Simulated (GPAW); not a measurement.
# Local fields in the dielectric function of BaTiO3 (Pm-3m)

Wanted: the dielectric function of BaTiO3 (Pm-3m), with cost.

Calculated with GPAW 26.7.0; PBE and many-body steps on it, plane waves.

Most raw output is cut from this account.

**1. Starting point**

It takes space group Pm-3m (No. 221, cubic). Conventional cell: a = 4.006 Å, b = 4.006 Å, c = 4.006 Å, α = 90.00°, β = 90.00°, γ = 90.00°. Nearest to Ba lie 12 O at 2.83 Å. Ti has 6 O at 2.00 Å nearest. Nearest to O lie 2 Ti at 2.00 Å and 4 Ba at 2.83 Å. Farther neighbours and most contacts between anions are not listed.

As a file:

```xyz
5
Lattice="4.0060 0.0000 0.0000 0.0000 4.0060 0.0000 0.0000 0.0000 4.0060" Properties=species:S:1:pos:R:3 pbc="T T T"
Ba    2.0030    2.0030    2.0030
Ti    0.0000    0.0000    0.0000
O     2.0030    0.0000    0.0000
O     0.0000    2.0030    0.0000
O     0.0000    0.0000    2.0030
```

The cell and positions come from the Crystallography Open Database and are kept as given unless a step says otherwise. Spin-orbit coupling is left out unless a step names it.

**2. Empty states on the mesh, 8×8×8 mesh, 85 bands**

This step: GPAW 26.7.0; DFT, PBE, plane waves, PAW.

The sums over transitions need many empty states on a uniform mesh; this step solves for them.

File run.py:

```python
import json
import numpy as np
from gpaw.mpi import world
from gpaw import GPAW

calc = GPAW('gs.gpw').fixed_density(kpts={'size': (8, 8, 8), 'gamma': True},
    nbands=99,
    convergence={'bands': 85},
    txt='nscf.txt')
calc.write('full.gpw', mode='all')
res = {}
kpts = calc.get_ibz_k_points()
res['kpts'] = kpts
res['eigenvalues'] = [calc.get_eigenvalues(kpt=k) for k in range(len(kpts))]
res['n_electrons'] = calc.get_number_of_electrons()

if world.rank == 0:
    with open('result.json', 'w') as f:
        json.dump(res, f, default=lambda x: x.tolist())
```

Run with:

```bash
$ mpirun -n 4 gpaw python run.py
```

Elapsed: 21 s, on 4 MPI ranks of Intel Xeon 6975P-C (Granite Rapids), shared host; peak memory 0.96 GiB; 83 s of CPU time.

This step gave:

* gap: 1.781 eV
* k of the valence top: 0.5, 0.5, 0.5
* k of the conduction bottom: 0, 0, 0
* least direct gap: 1.918 eV
* k points computed: 35
* lowest point of the top converged band, above the valence top: 48.47 eV

On this mesh the gap is 1.781 eV.

**3. RPA response**

The response function is computed on a frequency grid, with local fields up to the given cutoff.

This step: linear response, RPA, on PBE, plane waves, PAW.

File run.py:

```python
import json
import numpy as np
from gpaw.mpi import world
from gpaw.response.df import DielectricFunction

df = DielectricFunction('full.gpw',
    ecut=50,
    nbands=85,
    eta=0.2,
    frequencies={'type': 'nonlinear', 'domega0': 0.05, 'omega2': 10.0},
    intraband=False,
    txt='df.txt')
res = {'optical': {}, 'eels': []}
for d in 'x':
    y0, y = df.get_dielectric_function(direction=d, xc='RPA', filename=None)
    res['optical'][d] = [y0.real, y0.imag, y.real, y.imag]
res['w'] = df.get_frequencies()
for q_c in [[0.125, 0, 0], [0.25, 0, 0], [0.5, 0, 0], [0.75, 0, 0], [1.25, 0, 0]]:
    res['eels'].append(df.get_eels_spectrum(q_c=q_c, xc='RPA', filename=None))

if world.rank == 0:
    with open('result.json', 'w') as f:
        json.dump(res, f, default=lambda x: x.tolist())
```

Run with:

```bash
$ mpirun -n 4 gpaw python run.py
```

It took 28 s on 4 MPI ranks; peak memory 1.5 GiB; 1.9 min of CPU time.

This step gave:

```
ε at zero frequency           : 6.113
the same without local fields : 6.377
```

The static value is 6.11.

The ε₂ has structure finer than the step of the table below, so its rows give means over 1 eV, whole bins alone (the curve runs from 0 to 39.8 eV). Peaks (eV: height): xx, no local fields 4.0: 6.96, 9.0: 4.66, 18.4: 4.54, 36.4: 1.24; xx, local fields 4.0: 6.74, 7.2: 4.47, 8.6: 4.40, 21.6: 3.27.

RPA, broadening 0.2 eV. Table of ε₂ by photon energy; means over each step:

```csv
photon energy (eV),"xx, no local fields","xx, local fields"
1,0.135,0.128
2,0.924,0.860
3,3.63,3.38
4,6.11,5.95
5,3.69,3.83
6,2.93,3.05
7,3.98,4.12
8,3.94,3.89
9,4.47,4.22
10,4.00,3.62
11,2.89,2.70
12,1.84,1.78
13,1.04,0.962
14,0.921,0.820
15,1.27,1.06
16,1.88,1.18
17,2.67,1.41
18,3.93,1.55
19,4.02,1.51
20,2.22,1.94
21,1.40,2.69
22,1.07,2.63
23,0.874,1.50
24,0.562,0.811
25,0.517,0.725
26,0.405,0.659
27,0.331,0.429
28,0.394,0.569
29,0.325,0.468
30,0.307,0.396
31,0.338,0.413
32,0.344,0.354
33,0.333,0.323
34,0.336,0.293
35,0.602,0.266
36,1.07,0.268
37,0.869,0.319
38,0.530,0.343
39,0.436,0.339
```

The loss function, xx has structure finer than the step of the table below, so its rows give means over 1 eV, whole bins alone (the curve runs from 0 to 39.8 eV). Peaks (eV: height): 13.0: 1.00, 26.6: 2.16, 29.0: 1.54.

Optical limit, local fields. The loss function, xx by energy loss; means over each step:

```csv
energy loss (eV),"loss function, xx"
1,0.00303
2,0.0145
3,0.0462
4,0.0977
5,0.184
6,0.149
7,0.154
8,0.189
9,0.217
10,0.271
11,0.373
12,0.573
13,0.910
14,0.539
15,0.384
16,0.356
17,0.346
18,0.365
19,0.373
20,0.302
21,0.311
22,0.369
23,0.575
24,1.09
25,1.37
26,1.54
27,1.73
28,1.22
29,1.48
30,1.14
31,1.09
32,0.998
33,0.803
34,0.734
35,0.558
36,0.483
37,0.480
38,0.534
39,0.508
```

The -Im 1/eps(q) has structure finer than the step of the table below, so its rows give means over 1 eV, whole bins alone (the curve runs from 0 to 39.8 eV). Peaks (eV: height): q = 0.196 1/A 13.0: 0.967, 26.6: 2.10, 29.0: 1.57; q = 0.392 1/A 12.8: 0.890, 26.6: 1.87, 29.0: 1.51; q = 0.784 1/A 12.8: 0.714, 24.4: 1.07, 26.6: 1.31, 29.0: 1.19; q = 1.176 1/A 23.8: 0.795, 26.6: 0.865, 29.2: 0.917, 32.2: 0.836; q = 1.961 1/A 24.0: 0.432, 26.2: 0.434, 29.0: 0.429, 37.8: 0.561.

RPA, local fields; q along the first reciprocal vector. Table of -Im 1/eps(q) by energy loss; means over each step:

```csv
energy loss (eV),q = 0.196 1/A,q = 0.392 1/A,q = 0.784 1/A,q = 1.176 1/A,q = 1.961 1/A
1,0.00275,0.00235,0.00170,0.00120,5.9e-4
2,0.0122,0.00815,0.00455,0.00315,0.00150
3,0.0429,0.0361,0.0215,0.0115,0.00484
4,0.102,0.114,0.0873,0.0507,0.0169
5,0.173,0.159,0.121,0.0792,0.0383
6,0.137,0.117,0.111,0.0959,0.0609
7,0.147,0.0904,0.0801,0.0883,0.0592
8,0.167,0.137,0.0814,0.104,0.0623
9,0.218,0.187,0.114,0.118,0.0700
10,0.267,0.260,0.184,0.133,0.0713
11,0.363,0.350,0.296,0.176,0.0785
12,0.578,0.561,0.453,0.303,0.0965
13,0.894,0.841,0.681,0.511,0.167
14,0.564,0.547,0.468,0.318,0.149
15,0.381,0.356,0.250,0.164,0.0835
16,0.367,0.366,0.278,0.165,0.0789
17,0.344,0.309,0.248,0.174,0.0831
18,0.364,0.340,0.269,0.218,0.118
19,0.382,0.386,0.345,0.279,0.156
20,0.305,0.305,0.306,0.273,0.201
21,0.306,0.293,0.302,0.332,0.237
22,0.376,0.394,0.472,0.513,0.304
23,0.582,0.625,0.686,0.653,0.378
24,1.06,1.05,0.947,0.776,0.423
25,1.31,1.21,0.962,0.708,0.368
26,1.52,1.45,1.10,0.817,0.409
27,1.68,1.50,1.06,0.739,0.370
28,1.23,1.16,0.927,0.697,0.398
29,1.49,1.42,1.15,0.867,0.416
30,1.16,1.16,1.04,0.744,0.368
31,1.12,1.12,1.04,0.774,0.390
32,1.02,1.05,1.00,0.795,0.443
33,0.833,0.873,0.882,0.735,0.452
34,0.741,0.770,0.828,0.750,0.496
35,0.558,0.565,0.678,0.698,0.515
36,0.501,0.516,0.619,0.661,0.511
37,0.519,0.485,0.562,0.608,0.499
38,0.571,0.535,0.599,0.659,0.536
39,0.554,0.524,0.570,0.593,0.498
```

**4. ALDA response**

This step: linear response, ALDA, on PBE, plane waves, PAW.

Changes to run.py since step 3:

```diff
@@ -14,7 +14,7 @@
 for d in 'x':
-    y0, y = df.get_dielectric_function(direction=d, xc='RPA', filename=None)
+    y0, y = df.get_dielectric_function(direction=d, xc='ALDA', filename=None)
     res['optical'][d] = [y0.real, y0.imag, y.real, y.imag]
 res['w'] = df.get_frequencies()
-for q_c in [[0.125, 0, 0], [0.25, 0, 0], [0.5, 0, 0], [0.75, 0, 0], [1.25, 0, 0]]:
-    res['eels'].append(df.get_eels_spectrum(q_c=q_c, xc='RPA', filename=None))
+for q_c in [[0.5, 0, 0]]:
+    res['eels'].append(df.get_eels_spectrum(q_c=q_c, xc='ALDA', filename=None))
```

Run with:

```bash
$ mpirun -n 4 gpaw python run.py
```

Elapsed: 12 s, on 4 MPI ranks; peak memory 1.5 GiB.

This step gave:

```
ε at zero frequency           : 6.195
the same without local fields : 6.377
```

The static value is 6.19.

**5. RPA response, local-field cutoff (8×8×8 mesh, 85 bands, screening to 15 eV, broadening 0.2 eV)**

This step: linear response, RPA, on PBE, plane waves, PAW.

Changes to run.py since step 4:

```diff
@@ -6,3 +6,3 @@
 df = DielectricFunction('full.gpw',
-    ecut=50,
+    ecut=15,
     nbands=85,
@@ -14,3 +14,3 @@
 for d in 'x':
-    y0, y = df.get_dielectric_function(direction=d, xc='ALDA', filename=None)
+    y0, y = df.get_dielectric_function(direction=d, xc='RPA', filename=None)
     res['optical'][d] = [y0.real, y0.imag, y.real, y.imag]
@@ -18,3 +18,3 @@
 for q_c in [[0.5, 0, 0]]:
-    res['eels'].append(df.get_eels_spectrum(q_c=q_c, xc='ALDA', filename=None))
+    res['eels'].append(df.get_eels_spectrum(q_c=q_c, xc='RPA', filename=None))
```

Run with:

```bash
$ mpirun -n 4 gpaw python run.py
```

The job ended after 9.5 s (4 MPI ranks; peak memory 1.3 GiB; 37 s of CPU time).

This step gave:

```
ε at zero frequency           : 6.356
the same without local fields : 6.377
```

The static value is 6.36.

The ε₂ has structure finer than the step of the table below, so its rows give means over 2 eV, whole bins alone (the curve runs from 0 to 39.8 eV). Peaks (eV: height): xx, no local fields 4.0: 6.96, 9.0: 4.66, 18.4: 4.54, 36.4: 1.24; xx, local fields 4.0: 6.87, 9.0: 4.62, 19.6: 3.77.

RPA, broadening 0.2 eV. Table of ε₂ by photon energy; means over each step:

```csv
photon energy (eV),"xx, no local fields","xx, local fields"
2,1.20,1.18
4,5.26,5.22
6,3.19,3.22
8,4.15,4.12
10,3.88,3.91
12,1.86,1.96
14,0.975,1.01
16,1.90,1.72
18,3.76,2.81
20,2.43,3.13
22,1.10,1.45
24,0.604,0.702
26,0.405,0.519
28,0.373,0.460
30,0.314,0.351
32,0.340,0.311
34,0.374,0.312
36,0.969,0.464
38,0.555,0.465
```

**6. RPA response, fewer bands (8×8×8 mesh, 25 bands, screening to 50 eV, broadening 0.2 eV)**

Changes to run.py since step 5:

```diff
@@ -6,4 +6,4 @@
 df = DielectricFunction('full.gpw',
-    ecut=15,
-    nbands=85,
+    ecut=50,
+    nbands=25,
     eta=0.2,
@@ -17,3 +17,3 @@
 res['w'] = df.get_frequencies()
-for q_c in [[0.5, 0, 0]]:
+for q_c in []:
     res['eels'].append(df.get_eels_spectrum(q_c=q_c, xc='RPA', filename=None))
```

Run with:

```bash
$ mpirun -n 4 gpaw python run.py
```

The job ended after 4.5 s (4 MPI ranks; peak memory 1.4 GiB).

This step gave:

- ε at zero frequency: 4.360
- the same without local fields: 4.439

**7. RPA response, scissors (8×8×8 mesh, 85 bands, screening to 50 eV, broadening 0.2 eV)**

Changes to run.py since step 6:

```diff
@@ -7,3 +7,3 @@
     ecut=50,
-    nbands=25,
+    nbands=85,
     eta=0.2,
@@ -11,2 +11,3 @@
     intraband=False,
+    eshift=1.5,
     txt='df.txt')
```

Run with:

```bash
$ mpirun -n 4 gpaw python run.py
```

It took 7.3 s on 4 MPI ranks; peak memory 1.5 GiB.

Numbers from this step:

| Quantity | Value |
| --- | --- |
| ε at zero frequency | 5.063 |
| the same without local fields | 5.271 |

The static value is 5.06.

The ε₂ has structure finer than the step of the table below, so its rows give means over 1 eV, whole bins alone (the curve runs from 0 to 39.8 eV). Peaks (eV: height): xx, no local fields 5.6: 6.94, 10.4: 4.62, 19.8: 4.56, 37.8: 1.23; xx, local fields 5.6: 6.81, 8.6: 4.44, 23.0: 3.22.

RPA, broadening 0.2 eV. Table of ε₂ by photon energy; means over each step:

```csv
photon energy (eV),"xx, no local fields","xx, local fields"
1,0.0392,0.0377
2,0.103,0.0988
3,0.377,0.356
4,2.09,1.94
5,5.21,4.93
6,5.30,5.38
7,2.97,3.11
8,3.43,3.55
9,3.95,4.03
10,4.36,4.20
11,4.26,3.91
12,3.51,3.22
13,2.37,2.27
14,1.37,1.29
15,0.907,0.819
16,1.05,0.929
17,1.54,1.13
18,2.27,1.29
19,3.18,1.48
20,4.34,1.57
21,3.12,1.60
22,1.73,2.32
23,1.19,2.97
24,1.01,1.97
25,0.680,1.13
26,0.533,0.730
27,0.479,0.737
28,0.334,0.518
29,0.375,0.496
30,0.369,0.561
31,0.296,0.407
32,0.334,0.425
33,0.339,0.390
34,0.341,0.329
35,0.329,0.326
36,0.423,0.270
37,0.832,0.270
38,1.10,0.286
39,0.649,0.347
```

**8. RPA response, unknown integration mode (8×8×8 mesh, 85 bands, screening to 30 eV, broadening 0.2 eV)**

Changes to run.py since step 7:

```diff
@@ -6,3 +6,3 @@
 df = DielectricFunction('full.gpw',
-    ecut=50,
+    ecut=30,
     nbands=85,
@@ -11,3 +11,3 @@
     intraband=False,
-    eshift=1.5,
+    integrationmode='gaussian',
     txt='df.txt')
```

Run with:

```bash
$ mpirun -n 4 gpaw python run.py
```

Run time: 13 s. Hardware: 4 MPI ranks; peak memory 0.63 GiB.

The run stopped with an error after 13 s.

The program's words: ValueError: Integration mode "gaussian" not implemented.

The fault put into this input: unknown integration mode.

**9. The runs together**

Times are wall times on 4 MPI ranks of Intel Xeon 6975P-C (Granite Rapids), shared host, good to a factor of about two.

```csv
run,ε(0),without local fields,time
RPA response,6.11,6.38,28 s
ALDA response,6.19,6.38,12 s
"RPA response, local-field cutoff (8×8×8 mesh, 85 bands, screening to 15 eV, broadening 0.2 eV)",6.36,6.38,9.5 s
"RPA response, fewer bands (8×8×8 mesh, 25 bands, screening to 50 eV, broadening 0.2 eV)",4.36,4.44,4.5 s
"RPA response, scissors (8×8×8 mesh, 85 bands, screening to 50 eV, broadening 0.2 eV)",5.06,5.27,7.3 s
```

**10. Outcome**

```
RPA response                                                                                   : ε(0) 6.11
ALDA response                                                                                  : ε(0) 6.19
RPA response, local-field cutoff (8×8×8 mesh, 85 bands, screening to 15 eV, broadening 0.2 eV) : ε(0) 6.36
RPA response, fewer bands (8×8×8 mesh, 25 bands, screening to 50 eV, broadening 0.2 eV)        : ε(0) 4.36
RPA response, scissors (8×8×8 mesh, 85 bands, screening to 50 eV, broadening 0.2 eV)           : ε(0) 5.06
```

What this shows: In the optical limit the electronic ε(0) is 6.11, against 6.38 without local fields. ALDA response: ε(0) = 6.19. RPA response, local-field cutoff (8×8×8 mesh, 85 bands, screening to 15 eV, broadening 0.2 eV): ε(0) = 6.36. RPA response, fewer bands (8×8×8 mesh, 25 bands, screening to 50 eV, broadening 0.2 eV): ε(0) = 4.36. RPA response, scissors (8×8×8 mesh, 85 bands, screening to 50 eV, broadening 0.2 eV): ε(0) = 5.06. ε(0) converges slowly with a Γ-centred mesh, and this one is not shown settled. Unless a shift is named, the levels are those of the density functional, and only a kernel with a long-range part can bind an exciton.

[Paths, hosts, dates, memory and timing lines, banners, echoed tables and standing remarks are left out of the program output.]

[Logs are printed without paths, hosts, clocks, repeated set-up lines and the standing remarks that a program may print on its own settings, such as how far it seeks lower states.]

[Runs of the session that timed out or met a known fault of the program may be left out.]

[Hosts, paths, dates, database ids (printed as entryN), source tags and the programs' standing remarks are cut or masked in the printed files.]
